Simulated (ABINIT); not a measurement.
## Quasiparticle gap of BaZnBO3F (P-6) in ABINIT

How does a plane-wave GW calculation on BaZnBO3F (P-6) run from the first input to the gap?

Calculated with ABINIT 10.8.3; LDA and many-body steps on it, plane waves.

## 1. The starting structure

Symmetry: P-6, No. 174, hexagonal system. Conventional cell: a = 5.066 Å, b = 5.066 Å, c = 4.280 Å, α = 90.00°, β = 90.00°, γ = 120.00°. Nearest to Ba lie 6 O at 2.80 Å and 3 F at 2.92 Å. Zn has 3 O at 1.94 Å and 2 F at 2.14 Å nearest. Nearest to B lie 3 O at 1.37 Å. Nearest to O lie 1 B at 1.37 Å and 1 Zn at 1.94 Å and 2 Ba at 2.80 Å. Nearest to F lie 2 Zn at 2.14 Å and 3 Ba at 2.92 Å. Farther neighbours and most contacts between anions are not listed.

The cell and positions come from the Crystallography Open Database and are kept as given unless a step says otherwise. Spin-orbit coupling is left out unless a step names it.

## 2. Ground state

This step: ABINIT 10.8.3; DFT, LDA, plane waves, norm-conserving pseudopotentials.

The ground-state density comes first.

The input, run.abi:

```
acell 3*1.0 Angstrom
rprim 
  5.065789999979 0.000000000005 0.000000000000
  -2.532894999994 4.387102830216 0.000000000000
  0.000000000000 0.000000000000 4.279990000000
ntypat 5
znucl 56 30 5 8 9
natom 7
typat 1 2 3 4 4 4 5
xred 
  0.000000000000 0.000000000000 0.000000000000
  0.333333333333 0.666666666667 0.500000000000
  0.666666666667 0.333333333333 0.500000000000
  0.386200000000 0.313000000000 0.500000000000
  0.926800000000 0.613800000000 0.500000000000
  0.687000000000 0.073200000000 0.500000000000
  0.333333333333 0.666666666667 0.000000000000
pp_dirpath "pseudos"
pseudos "Ba.upf, Zn.upf, B.upf, O.upf, F.upf"
ecut 36
ngkpt 6 6 6
nshiftk 1
shiftk 0 0 0
kptopt 1
chksymbreak 0
nband 36
occopt 1
tolvrs 1e-10
nstep 60
prtwf 0
optforces 0
optstress 0
indata_prefix "in"
outdata_prefix "out"
tmpdata_prefix "tmp"
```

On the command line:

```bash
$ OMP_NUM_THREADS=1 mpirun -n 4 abinit run.abi > log
```

Numbers of over 12 decimals in the logs are rounded to 6 here.

The log of the run:

```text
.Version 10.8.3 of ABINIT. v10.8.2 released Aug 2026.

 Symmetries : space group P-6 (#174); Bravais hP (primitive hexag.)
================================================================================
 Values of the parameters that define the memory need of the present run
     intxc =       0    ionmov =       0      iscf =       7    lmnmax =       6
     lnmax =       6     mgfft =      54  mpssoang =       3    mqgrid =    3001
     natom =       7  nloc_mem =       1    nspden =       1   nspinor =       1
    nsppol =       1      nsym =       6    n1xccc =    2501    ntypat =       5
    occopt =       1   xclevel =       1
-    mband =          36        mffmem =           1         mkmem =           8
       mpw =        6651          nfft =      131220          nkpt =          32
================================================================================
  Rough estimation (10% accuracy) of disk space for files :
================================================================================

--------------------------------------------------------------------------------
------------- Echo of variables that govern the present computation ------------
--------------------------------------------------------------------------------
 -outvars: echo values of preprocessed input variables --------
            acell      1.8897261259E+00  1.8897261259E+00  1.8897261259E+00 Bohr

      chksymbreak           0
             ecut      3.60000000E+01 Hartree
-          fftalg         312

              ixc       -1012
              kpt      0.00000000E+00  0.00000000E+00  0.00000000E+00
                       1.66666667E-01  0.00000000E+00  0.00000000E+00
                       3.33333333E-01  0.00000000E+00  0.00000000E+00
                       5.00000000E-01  0.00000000E+00  0.00000000E+00
                       1.66666667E-01  1.66666667E-01  0.00000000E+00
                       3.33333333E-01  1.66666667E-01  0.00000000E+00
                       5.00000000E-01  1.66666667E-01  0.00000000E+00
                       3.33333333E-01  3.33333333E-01  0.00000000E+00
                       0.00000000E+00  0.00000000E+00  1.66666667E-01
   [... 21 further rows ...]
                       5.00000000E-01  1.66666667E-01  5.00000000E-01
                       3.33333333E-01  3.33333333E-01  5.00000000E-01
         kptrlatt        6    0    0      0    6    0      0    0    6
          kptrlen      4.85280535E+01
P           mkmem           8
            natom           7
            nband          36
            ngfft          54      54      45
             nkpt          32
            nstep          60
             nsym           6
           ntypat           5
              occ      2.000000  2.000000  2.000000  2.000000  2.000000  2.000000
                       2.000000  2.000000  2.000000  2.000000  2.000000  2.000000
                       2.000000  2.000000  2.000000  2.000000  2.000000  2.000000
                       2.000000  2.000000  2.000000  2.000000  2.000000  2.000000
                       2.000000  2.000000  2.000000  2.000000  2.000000  0.000000
                       0.000000  0.000000  0.000000  0.000000  0.000000  0.000000
        optforces           0
        optstress           0
            prtwf           0
            rprim      5.0657900000E+00  5.0000000000E-12  0.0000000000E+00
[...]
spgroup         174

           tolvrs      1.00000000E-10

             xred      0.0000000000E+00  0.0000000000E+00  0.0000000000E+00
[...]
znucl       56.00000   30.00000    5.00000    8.00000    9.00000

================================================================================

 chkinp: Checking input parameters for consistency.

================================================================================
== DATASET  1 ==================================================================
-   mpi_nproc: 4, omp_nthreads: 1 (-1 if OMP is not activated)

--- !DatasetInfo
iteration_state: {dtset: 1, }
dimensions: {natom: 7, nkpt: 32, mband: 36, nsppol: 1, nspinor: 1, nspden: 1, mpw: 6651, }
cutoff_energies: {ecut:  36.0, pawecutdg:  -1.0, }
electrons: {nelect:   5.80000000E+01, charge:   0.00000000E+00, occopt:   1.00000000E+00, tsmear:   1.00000000E-02, }

 Real(R)+Recip(G) space primitive vectors, cartesian coordinates (Bohr,Bohr^-1):
 R(1)=  9.5729557  0.0000000  0.0000000  G(1)=  0.1044609  0.0603106  0.0000000
 R(2)= -4.7864779  8.2904228  0.0000000  G(2)=  0.0000000  0.1206211  0.0000000
 R(3)=  0.0000000  0.0000000  8.0880089  G(3)=  0.0000000  0.0000000  0.1236398
 Unit cell volume ucvol=  6.4189553E+02 bohr^3
 Angles (23,13,12)=  9.00000000E+01  9.00000000E+01  1.20000000E+02 degrees

 getcut: wavevector=  0.0000  0.0000  0.0000  ngfft=  54  54  45
         ecut(hartree)=     36.000   => boxcut(ratio)=   2.01416

--- Pseudopotential description ------------------------------------------------
- Ba Generated using ONCVPSP code by D. R. Hamann
- 56.00000  10.00000  180309                  znucl, zion, pspdat
12 -1012 2 -1 1912                            pspcod,pspxc,lmax,lloc,mmax
     nproj     2     2     2
  pspatm : epsatm=   25.95172157
         --- l  ekb(1:nproj) -->
[...]
pspatm: atomic psp has been read  and splines computed

- Zn Generated using ONCVPSP code by D. R. Hamann
[...]
2   -1.033686
 pspatm: atomic psp has been read  and splines computed

- F Generated using ONCVPSP code by D. R. Hamann
-  9.00000   7.00000  201202                  znucl, zion, pspdat
12 -1012 2 -1 824                             pspcod,pspxc,lmax,lloc,mmax
     nproj     2     2     1
  pspatm : epsatm=    4.94580260
         --- l  ekb(1:nproj) -->
[...]
2   -2.364936
 pspatm: atomic psp has been read  and splines computed

   4.61960088E+03                                ecore*ucvol(ha*bohr**3)
--------------------------------------------------------------------------------

_setup2: Arith. and geom. avg. npw (full set) are    6625.190    6625.175

================================================================================

--- !BeginCycle
iteration_state: {dtset: 1, }
solver: {iscf: 7, nstep: 60, nline: 4, wfoptalg: 0, }
tolerances: {tolvrs: 1.00E-10, }

     iter   Etot(hartree)      deltaE(h)  residm     vres2
 ETOT  1  -303.66252617589    -3.037E+02 2.571E-01 4.086E+04
 ETOT  2  -301.59587176962     2.067E+00 1.891E-01 7.844E+04
 ETOT  3  -313.31266266651    -1.172E+01 3.297E-01 7.522E+03
 ETOT  4  -313.95013085028    -6.375E-01 7.034E-02 4.662E+03
 ETOT  5  -314.17576532057    -2.256E-01 5.878E-02 2.684E+03
 ETOT  6  -314.32862081541    -1.529E-01 3.582E-02 1.449E+03
 ETOT  7  -314.39343041747    -6.481E-02 3.270E-02 8.946E+02
 ETOT  8  -314.49080903364    -9.738E-02 7.441E-03 5.669E+01
 ETOT  9  -314.49642250122    -5.613E-03 1.109E-02 1.051E+01
 ETOT 10  -314.49772344718    -1.301E-03 2.200E-03 5.284E-02
[...]
ETOT 14  -314.49773529358    -1.072E-08 2.850E-04 7.061E-06
 ETOT 15  -314.49773529529    -1.712E-09 5.735E-04 9.274E-08
 ETOT 16  -314.49773529530    -9.550E-12 3.305E-04 3.603E-09
 ETOT 17  -314.49773529529     7.731E-12 9.197E-04 1.332E-10
 ETOT 18  -314.49773529530    -1.091E-11 4.474E-04 5.771E-12

 At SCF step   18       vres2   =  5.77E-12 < tolvrs=  1.00E-10 =>converged.

--- !ResultsGS
iteration_state: {dtset: 1, }
comment   : Summary of ground state results
lattice_vectors:
- [  9.5729557,   0.0000000,   0.0000000, ]
- [ -4.7864779,   8.2904228,   0.0000000, ]
- [  0.0000000,   0.0000000,   8.0880089, ]
lattice_lengths: [   9.57296,    9.57296,    8.08801, ]
lattice_angles: [ 90.000,  90.000, 120.000, ] # degrees, (23, 13, 12)
lattice_volume:   6.4189553E+02
convergence: {deltae: -1.091E-11, res2:  5.771E-12, residm:  4.474E-04, diffor:  0.000E+00, }
etotal    :  -3.14497735E+02
entropy   :   0.00000000E+00
fermie    :   1.15760565E-01
cartesian_stress_tensor: null
pressure_GPa: null
xred      :
- [  0.0000E+00,   0.0000E+00,   0.0000E+00, Ba]
- [  3.3333E-01,   6.6667E-01,   5.0000E-01, Zn]
- [  6.6667E-01,   3.3333E-01,   5.0000E-01,  B]
- [  3.8620E-01,   3.1300E-01,   5.0000E-01,  O]
- [  9.2680E-01,   6.1380E-01,   5.0000E-01,  O]
- [  6.8700E-01,   7.3200E-02,   5.0000E-01,  O]
- [  3.3333E-01,   6.6667E-01,   0.0000E+00,  F]
cartesian_forces: null
force_length_stats: {min: null, max: null, mean: null, }

 Integrated electronic density in atomic spheres:
 ------------------------------------------------
 Atom  Sphere_radius  Integrated_density
[...]
================================================================================

 ----iterations are completed or convergence reached----

 Mean square residual over all n,k,spin=   60.355E-08; max=  44.741E-05
 reduced coordinates (array xred) for    7 atoms
[...]
0.666666666667      0.333333333333      0.500000000000
       0.386200000000      0.313000000000      0.500000000000
       0.926800000000      0.613800000000      0.500000000000
       0.687000000000      0.073200000000      0.500000000000
       0.333333333333      0.666666666667      0.000000000000
 rms dE/dt=  0.0000E+00; max dE/dt=  0.0000E+00; dE/dt below (all hartree)
    1       0.000000000000      0.000000000000      0.000000000000
    2       0.000000000000      0.000000000000      0.000000000000
    3       0.000000000000      0.000000000000      0.000000000000
    4       0.000000000000      0.000000000000      0.000000000000
    5       0.000000000000      0.000000000000      0.000000000000
    6       0.000000000000      0.000000000000      0.000000000000
    7       0.000000000000      0.000000000000      0.000000000000

 cartesian coordinates (angstrom) at end:
    1      0.000000     0.000000     0.000000
    2     -3e-12     2.924735     2.139995
    3      2.532895     1.462368     2.139995
    4      1.163612     1.373163     2.139995
    5      3.140283     2.692804     2.139995
    6      3.294790     0.321136     2.139995
    7     -3e-12     2.924735     0.000000
 length scales=  1.889726125908  1.889726125908  1.889726125908 bohr
              =  1.000000000000  1.000000000000  1.000000000000 angstroms
 prteigrs : about to open file out_EIG
 Fermi (or HOMO) energy (hartree) =   0.11576   Average Vxc (hartree)=  -0.39183
 Eigenvalues (hartree) for nkpt=  32  k points:
 kpt#   1, nband= 36, wtk=  0.00463, kpt=  0.0000  0.0000  0.0000 (reduced coord)
  -4.37642   -2.70942   -2.70905   -2.70905   -0.80892   -0.66316   -0.55770   -0.50234
  -0.50234   -0.26372   -0.26372   -0.25886   -0.11864   -0.07672   -0.07672   -0.04519
  -0.04338   -0.04338   -0.03546   -0.03546   -0.02507    0.00398    0.00398    0.01210
   0.05661    0.06950    0.06950    0.09378    0.09378    0.24768    0.33635    0.36650
   0.36650    0.40521    0.40521    0.40569
 prteigrs : prtvol=0 or 1, do not print more k-points.

--- !EnergyTerms
iteration_state     : {dtset: 1, }
comment             : Components of total free energy in Hartree
kinetic             :  1.50748920250502E+02
hartree             :  1.31713384144485E+02
xc                  : -4.79655380759301E+01
Ewald energy        : -1.61279680519535E+02
psp_core            :  7.19681108194042E+00
local_psp           : -3.39283296596969E+02
non_local_psp       : -5.56283355797958E+01
total_energy        : -3.14497735295302E+02
total_energy_eV     : -8.55791934860677E+03
band_energy         : -3.28320843159130E+01

== END DATASET(S) ==============================================================
================================================================================

 -outvars: echo values of variables after computation  --------
           etotal     -3.1449773530E+02
            nband          36
             nkpt          32
          spgroup         174
 [... the other variables as echoed above ...]

 Calculation completed.
```

It took 5 min on 4 MPI ranks of Arm Neoverse N1, shared host; peak memory 0.47 GiB; 19 min of CPU time.

Numbers from this step:

| Item | Value |
| --- | --- |
| total energy | -8557.9193 eV |
| gap | 3.590 eV |
| k of the valence top | 0.3333, 0.3333, 0 |
| k of the conduction bottom | 0, 0, 0 |
| least direct gap | 4.188 eV |

The gap is indirect, with the least direct gap 0.60 eV higher.

(Continued in part 2 of 3.)

[Paths, hosts, dates, memory and timing lines, banners, echoed tables and standing remarks are left out of the program output.]

[Logs are printed without paths, hosts, clocks, repeated set-up lines and the standing remarks that a program may print on its own settings, such as how far it seeks lower states.]

[Runs of the session that timed out or met a known fault of the program may be left out.]

[Hosts, paths, dates, database ids (printed as entryN), source tags and the programs' standing remarks are cut or masked in the printed files.]

[G0W0 gaps are taken among the corrected bands and points alone; a level outside them can change the order at an edge.]

[Where the unnamed code stands beside ABINIT at settings called matched, ABINIT's density can come from a denser mesh and the files from another edition; pairs whose starting gaps differed by over 0.03 eV were left out, so agreement reads better than it is.]
